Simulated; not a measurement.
# PtSe2 (1T monolayer): band gap by G0W0 on HSE06

How far does one-shot GW move the HSE06 gap of PtSe2 (1T monolayer)?

Method: HSE06, then G0W0 on it, plane waves, PAW, in the unnamed code.

**What was measured.**

- Gap 1.9 ± 0.05 eV: quasiparticle gap from STS, domains aligned with graphene; scanning tunneling spectroscopy; 8.5 K; monolayer (MBE-grown monolayer on epitaxial bilayer graphene, twist angle near 0 deg) on bilayer graphene on SiC(0001) (“Angular dependence of the interlayer coupling at the interface between two dimensional materials 1T-PtSe2 and graphene”, 2023, arxiv:2311.08165).

- Gap 2 ± 0.1 eV: quasiparticle gap of the first layer from STS; scanning tunnelling spectroscopy; 77 K; monolayer (MBE-grown first layer on HOPG) on HOPG (“Precise Layer-Dependent Electronic Structure of MBE-Grown PtSe2”, 2021, arxiv:2105.03334).

- Gap 1.95 ± 0.05 eV: quasiparticle gap of 1 ML from STS, average over islands; scanning tunnelling spectroscopy; monolayer (MBE-grown monolayer islands on bilayer graphene) on bilayer graphene on SiC(0001) (“Atomic-layer controlled THz Spintronic emission from Epitaxially grown Two dimensional PtSe2/ferromagnet heterostructures”, 2023, arxiv:2305.06895).

## Step 1: Set-up

The cell holds 3 atoms: 1 Pt and 2 Se. Cell: a = 3.703 Å, b = 3.703 Å, c = 28.400 Å, α = 90.0°, β = 90.0°, γ = 120.0°. Vacuum lies along c.

The structure was relaxed with PBEsol. The runs that relaxed it are not among those shown. Spin-orbit coupling is left out unless a step names it. The Coulomb interaction is cut off across the vacuum.

## Step 2: The starting point: HSE06

HSE06 mixes in a quarter of exact exchange at short range. Exchange couples all pairs of k points, which makes a full band path dear, so levels are read on the mesh and at chosen points.

This step: DFT, HSE06, plane waves, PAW; PAW set soft_1.

Input file input.yaml:

```yaml
crystal:
  lattice:
    - [3.7031659121, 0.0, 0.0]
    - [-1.851582956, 3.2070357543, 0.0]
    - [0.0, 0.0, 28.4]
  atoms:
    - { symbol: Pt, position: [0.0, 0.0, 0.5] }
    - { symbol: Se, position: [0.3333333333, 0.6666666667, 0.5454944555] }
    - { symbol: Se, position: [0.6666666667, 0.3333333333, 0.4545055445] }
  periodic: [true, true, false]
kpoints:
  mp_grid: { grid: [6, 6, 1] }
  band_path:
    path:
      - [0.0, 0.0, 0.0]
      - [0.5, 0.0, 0.0]
      - [0.3333333333, 0.3333333333, 0.0]
      - [0.0333333333, 0.0333333333, 0.0]
      - [0.25, 0.0, 0.0]
      - [0.2, 0.0, 0.0]
    npoints: 1
hamiltonian:
  xc: hse06
  pseudopotentials: { kind: paw, paw: { folder: soft_1 } }
scf:
  occupations: { method: fixed }
  n_extra_bands: 5
  convergence: { dr2_threshold: 1.0e-10 }
output:
  eigenvalues: true
```

Run with:

```sh
> dft run input.yaml --threads 3 --pin off --max-ram 92160MiB --backend cuda --events-out ev --progress --plain --runs-dir out --devices 1 --max-vram 13GiB
```

Numbers of over 12 decimals in the logs are rounded to 6 here.

Log:

```text
scf.n_extra_bands = 5 over 25 filled bands (N_el = 50.0): the run solves 30 bands
GPUs: using 1 of 1 available (devices: 1).
Engine: dft, x86_64-unknown-linux-gnu
Pseudopotentials: kind: paw
Pseudopotential: Pt, paw, valence charge 18, recommended cutoff 420 eV (normal), soft_1/Pt.paw
Pseudopotential: Se, paw, valence charge 16, recommended cutoff 420 eV (normal), soft_1/Se.paw
Functional definition: HSE06
  parameter a = 0.25
  parameter omega = 0.11/bohr
  exchange = pbe_x - a*pbe_x_sr(omega) + a*exact_x_sr(omega)
  correlation = pbe_c
davidson cushion auto → on  (no smearing: the cushion is to keep the highest requested band from converging to the state above it; pin scf.eigensolver.cushion to override)
device memory: the entry about to start is reckoned to put 3.0 GiB on a device that reports 33.8 GiB free (of which the cap on the GPU budget leaves the run 13.0 GiB)
GPU FFT provider: cuFFT
GPU libraries: cuBLAS 13.8.2, cuFFT 12.4.0, cuSOLVER 12.3.4
Crystal: 3 atoms, lattice volume = 337.284 Å³
Basis set: ecut = 420 eV, 6635 PW (Γ)
Bands: 30, of which v1, the nominal top of the filled ones, is band 25 counted from 1 (24 counted from 0)
Symmetry: 12 space group operations
Space group: P-3m1 (ITA 164), of the structure as read, at distance tolerance 7.0e-5 Å
k-points: 7 of 36
Non-local potential: Pt, projectors of the file, l = 0: 3, l = 1: 2, l = 2: 2, l = 3: 1
Non-local potential: Se, projectors of the file, l = 0: 2, l = 1: 2, l = 2: 3, l = 3: 1
PAW form: soft (Blöchl's): semilocal exchange-correlation on the pseudo side does not see the compensation charge
PAW frozen core: Pt, regenerated for the run's functional, and the local potential with it (the file was generated under x = pbe(κ = 0.804, μ = 0.219515), c = pbe(β = 0.066725))
PAW frozen core: Se, regenerated for the run's functional, and the local potential with it (the file was generated under x = pbe(κ = 0.804, μ = 0.219515), c = pbe(β = 0.066725))
PAW one-centre angular grid: Pt, 590 points (default); XC on 64 Gauss nodes
PAW one-centre angular grid: Se, 590 points (default); XC on 64 Gauss nodes
Initial density: superposition of atomic densities (neutral atoms: chi_scale 0, normalization atom)
Initial wavefunctions: pseudopotential atomic-orbital guess
GPU buffer pool allocated for 120000 grid points (all kernels)
GPU transforms: local potential and band sums: pruned to the plane-wave sphere, on 25×25×192
Functional: x = pbe(κ = 0.804, μ = 0.219515), c = pbe(β = 0.066725), warm-up for x = pbe(κ = 0.804, μ = 0.219515) + 0.25 (exact − pbe) at short range (hse, ω = 0.207870 Å⁻¹), c = pbe(β = 0.066725); HSE06 as pw.x's `hse` composes it (authors' and Libxc's form: `xc: wpbeh`)
iter 1 solved again at ethr=8.94e-3 eV; its pass at ethr=1.00e-1 eV (dr2=4.47e0 eV) is discarded
SCF iter   1: F=—  HF=-23464.899891 eV  |F-HF|=—  |Δ(HF+E_count)|=         —  Δρ=3.50e-2  dr2=4.59e0  ethr=8.94e-3  ⟨swp⟩=8.0  Hψ=1178  notcnv=0
preconditioner: auto → none  [insulator: Δε(μ)=1.879 eV  Ē_g=9.428 eV  n_scr=34 (ndim 8)  ℏωp=9.5 eV  f_vac=0.778]
SCF iter   2: F=—  HF=-23465.684834 eV  |F-HF|=—  |Δ(HF+E_count)|=   7.85e-1  Δρ=3.32e-2  dr2=8.21e0  ethr=8.94e-3  ⟨swp⟩=3.6  Hψ=592  notcnv=0
iter 3 solved again at ethr=7.62e-4 eV; its pass at ethr=8.94e-3 eV (dr2=3.81e-1 eV) is discarded
SCF iter   3: F=—  HF=-23464.107872 eV  |F-HF|=—  |Δ(HF+E_count)|=    1.58e0  Δρ=9.84e-3  dr2=3.78e-1  ethr=7.62e-4  ⟨swp⟩=3.6  Hψ=993  notcnv=0  defer=2
SCF iter   4: F=—  HF=-23464.052899 eV  |F-HF|=—  |Δ(HF+E_count)|=   5.50e-2  Δρ=2.84e-3  dr2=3.13e-2  ethr=7.56e-4  ⟨swp⟩=3.6  Hψ=533  notcnv=0
SCF iter   5: F=—  HF=-23464.046191 eV  |F-HF|=—  |Δ(HF+E_count)|=   6.71e-3  Δρ=7.17e-4  dr2=2.43e-3  ethr=6.26e-5  ⟨swp⟩=4.1  Hψ=535  notcnv=0  defer=1
SCF iter   6: F=-23464.045818 eV  HF=-23464.045914 eV  |F-HF|=9.58e-5  |Δ(HF+E_count)|=   2.77e-4  Δρ=1.51e-4  dr2=1.12e-4  ethr=4.86e-6  ⟨swp⟩=4.1  Hψ=602  notcnv=0  defer=1
SCF 1 stopped early in 6 iterations: F = -23464.045818 eV  dr2 = 1.12e-4
  greatest PAW one-centre occupation: 1.000 electrons in one spin orbital (limit 2), on the Pt atom at site 0 (counted from 0), in its partial waves of l = 0
device memory: the entry about to start is reckoned to put 3.6 GiB on a device that reports 32.8 GiB free (of which the cap on the GPU budget leaves the run 13.0 GiB)
GPU FFT provider: cuFFT
GPU libraries: cuBLAS 13.8.2, cuFFT 12.4.0, cuSOLVER 12.3.4
Initial density: handed on by an earlier stage of this run
Initial wavefunctions: those handed on with the density
GPU buffer pool allocated for 120000 grid points (all kernels)
GPU transforms: local potential and band sums: pruned to the plane-wave sphere, on 25×25×192
Functional: x = pbe(κ = 0.804, μ = 0.219515) + 0.25 (exact − pbe) at short range (hse, ω = 0.207870 Å⁻¹), c = pbe(β = 0.066725); HSE06 as pw.x's `hse` composes it (authors' and Libxc's form: `xc: wpbeh`)
Exchange kernel: α = 0.2500, screened, ω = 0.2079 Å⁻¹, Wigner–Seitz truncation, v(0) = 1046.4881 eV·Å³, q-mesh 6×6×1, nearest image of the exchange supercell L = 22.22 Å, pair-density grid 18×18×128, without the augmentation charges, whose exchange is taken in its separable form by FFT convolution over the k-point mesh (sized by the pseudopotential files, 24×24×192 at the most), smooth part of the exact exchange by density-matrix convolution in up to 6.88 GiB of GPU memory as planned if the GPU has room (build and FFT work areas not counted)
Frozen-core exchange: fock
SCF iter   1: F=—  HF=-23469.225687 eV  |F-HF|=—  |Δ(HF+E_count)|=         —  Δρ=2.79e-3  dr2=1.33e-2  ethr=2.23e-6  ⟨swp⟩=14.0  Hψ=1083  notcnv=0
preconditioner: auto → none  [insulator: Δε(μ)=2.223 eV  Ē_g=10.875 eV  n_scr=34 (ndim 8)  ℏωp=9.5 eV  f_vac=0.782]
SCF iter   2: F=—  HF=-23469.214615 eV  |F-HF|=—  |Δ(HF+E_count)|=   1.11e-2  Δρ=1.10e-3  dr2=3.02e-3  ethr=2.23e-6  ⟨swp⟩=4.0  Hψ=717  notcnv=0
[...]
SCF 2 stopped early in 7 iterations: F = -23469.228713 eV  dr2 = 2.27e-6
hybrid outer 1: dexx = +1.724e-2 eV, tail = 1.70e-4 eV
GPU FFT provider: cuFFT
GPU libraries: cuBLAS 13.8.2, cuFFT 12.4.0, cuSOLVER 12.3.4
GPU buffer pool allocated for 120000 grid points (all kernels)
GPU transforms: local potential and band sums: pruned to the plane-wave sphere, on 25×25×192
Exchange kernel: α = 0.2500, screened, ω = 0.2079 Å⁻¹, Wigner–Seitz truncation, v(0) = 1046.4881 eV·Å³, q-mesh 6×6×1, nearest image of the exchange supercell L = 22.22 Å, pair-density grid 18×18×128, without the augmentation charges, whose exchange is taken in its separable form by FFT convolution over the k-point mesh (sized by the pseudopotential files, 24×24×192 at the most), smooth part of the exact exchange by density-matrix convolution in up to 6.88 GiB of GPU memory as planned if the GPU has room (build and FFT work areas not counted)
Frozen-core exchange: fock
SCF iter   1: F=—  HF=-23469.229202 eV  |F-HF|=—  |Δ(HF+E_count)|=         —  Δρ=4.55e-5  dr2=2.67e-6  ethr=1.70e-6  ⟨swp⟩=3.1  Hψ=471  notcnv=0
preconditioner: auto → none  [insulator: Δε(μ)=2.291 eV  Ē_g=10.888 eV  n_scr=34 (ndim 8)  ℏωp=9.5 eV  f_vac=0.783]
SCF iter   2: F=—  HF=-23469.229206 eV  |F-HF|=—  |Δ(HF+E_count)|=   4.06e-6  Δρ=1.78e-5  dr2=7.13e-7  ethr=4.76e-9  ⟨swp⟩=4.7  Hψ=859  notcnv=0
SCF iter   3: F=—  HF=-23469.229206 eV  |F-HF|=—  |Δ(HF+E_count)|=   9.90e-8  Δρ=7.43e-6  dr2=3.91e-7  ethr=8.41e-10  ⟨swp⟩=3.6  Hψ=641  notcnv=0
SCF iter   4: F=—  HF=-23469.229208 eV  |F-HF|=—  |Δ(HF+E_count)|=   1.96e-6  Δρ=5.08e-6  dr2=8.04e-8  ethr=1.38e-10  ⟨swp⟩=6.4  Hψ=768  notcnv=0  defer=3
SCF iter   5: F=—  HF=-23469.229208 eV  |F-HF|=—  |Δ(HF+E_count)|=   1.97e-8  Δρ=2.09e-6  dr2=1.96e-8  ethr=1.27e-10  ⟨swp⟩=3.1  Hψ=476  notcnv=0  defer=1
SCF iter   6: F=—  HF=-23469.229208 eV  |F-HF|=—  |Δ(HF+E_count)|=   7.15e-8  Δρ=1.63e-6  dr2=8.88e-9  ethr=1.69e-11  ⟨swp⟩=5.9  Hψ=738  notcnv=0  defer=4
iter 7 solved again at ethr=1.00e-12 eV; its pass at ethr=1.57e-11 eV (dr2=5.17e-11 eV) is discarded
SCF iter   7: F=—  HF=-23469.229208 eV  |F-HF|=—  |Δ(HF+E_count)|=   2.04e-9  Δρ=1.34e-7  dr2=4.36e-10  ethr=1.67e-12 (applied; sched 1.00e-12)  ⟨swp⟩=2.6  Hψ=978  notcnv=0
SCF iter   8: F=—  HF=-23469.229208 eV  |F-HF|=—  |Δ(HF+E_count)|=   3.54e-9  Δρ=2.71e-7  dr2=1.06e-10  ethr=2.40e-12 (applied; sched 1.00e-12)  ⟨swp⟩=6.6  Hψ=636  notcnv=0
SCF iter   9: F=-23469.229208 eV  HF=-23469.229208 eV  |F-HF|=1.16e-10  |Δ(HF+E_count)|=  6.55e-11  Δρ=6.43e-8  dr2=4.08e-11  ethr=1.60e-12 (applied; sched 1.00e-12)  ⟨swp⟩=2.0  Hψ=462  notcnv=0
SCF 3 converged in 9 iterations: F = -23469.229208 eV  dr2 = 4.08e-11
hybrid outer 2: dexx = +3.149e-6 eV, tail = 8.44e-8 eV, Δε = 3.93e-3 eV (about 1.42e-4 eV left of the loop's levels)
device memory: the entry about to start is reckoned to put 1.1 GiB on a device that reports 33.1 GiB free (of which the cap on the GPU budget leaves the run 13.0 GiB)
NSCF: frozen V_eff on 6 k-points
hybrid SCF converged: 2 outer / 16 inner (+6 warm-up), last move |dexx| = 3.15e-6 eV, tail = 8.44e-8 eV
Stability not checked: this state was not tested for a lower state beside it, because the functional holds exact exchange (a hybrid, or Hartree-Fock), whose exchange loop this test does not read (fock_operator; see scf.lower_state_search)
Free energy (F): -23469.229209 eV
Frozen-core exchange: fock
Harris-Foulkes:  -23469.229209 eV  (|F-HF|=1.16e-10)
Internal energy: -23469.229209 eV  (E = F + TS)
E sigma→0 (E₀):  -23469.229209 eV
Fermi energy:    -6.176517 eV
--- Per-component energies (eV) ---
  E_band       = -1993.945444
  E_kinetic    = 815.953827
  E_local      = -117383.522919  (includes V_loc(G=0)·N_el)
  E_nonlocal   = -506.095082
  E_hartree    = 58183.008286
  E_xc         = -323.079033
  E_vxc        = -360.152874  (∫ρ·V_xc dr)
  E_exx        = -200.266479  (= α·E_x^exact, valence–valence)
  E_paw        = -13623.904089  (= ΣΔE_a)
  E_vpaw       = -525.613716  (= ΣTr[D̂ρ^β])
  E_aug_tail   = 0.000385  (compensation charges beyond the density's cutoff)
  E_ewald      = 49572.845979
  E_core_change = -4.170082  (= ΣΔE_core)
  E_smearing   = -0.000000  (= −TS)
  E_closure    = 0.000000  (closes the sum)
  Σ components = -23469.229209   (vs F -23469.229209, Δ=-7.28e-12)
--- Band table (eV; the first three rows and the last of 7) ---
  k-point 0: bands = [... 21 lower, -7.8816, -6.7946, -6.1765, -6.1765, -2.4128, -2.4128, -0.8322, -0.3448, ... 1 higher]
  k-point 1: bands = [... 21 lower, -8.6085, -6.6137, -6.3598, -6.3492, -3.8853, -2.7428, -0.1456, 0.0701, ... 1 higher]
  k-point 2: bands = [... 21 lower, -9.0765, -7.9205, -7.3083, -6.9045, -3.7059, -2.7726, -0.2912, 1.1354, ... 1 higher]
  k-point 6: bands = [... 21 lower, -9.6742, -8.6870, -7.6436, -7.6436, -3.6625, -3.6625, 1.0663, 2.8966, ... 1 higher]
  the weakly bound empty levels are not read free of the cell's end (exact_exchange)
```

Run time: 34 s. Hardware: 1 × NVIDIA H100 80GB HBM3 (shared by 6 runs) with 3 threads of AMD EPYC 7R13 (Zen 3), shared host; peak memory 1.6 GiB.

Numbers from this step:

```
gap                             : 2.020 eV
valence top at                  : Γ
conduction bottom at            : k = (0.250, 0.000, 0.000)
least direct gap                : 2.216 eV
cell height                     : 28.40 Å
thickness between outer atoms   : 2.584 Å
ionisation potential (top face) : 6.176 eV
electron affinity (top face)    : 4.156 eV
exact-exchange fraction         : 0.25
```

The gap is indirect, with the least direct gap 0.20 eV higher.

(Continued in part 2 of 2.)

[Paths, hosts, dates, memory and timing lines, banners, echoed tables and standing remarks are left out of the program output.]

[Logs are printed without paths, hosts, clocks, repeated set-up lines and the standing remarks that a program may print on its own settings, such as how far it seeks lower states.]

[Runs of the session that timed out or met a known fault of the program may be left out.]

[Cells called generated may have been cut or substituted from an entry of the Crystallography Open Database or the Materials Project.]

[Hosts, paths, dates, database ids (printed as entryN), source tags and the programs' standing remarks are cut or masked in the printed files.]
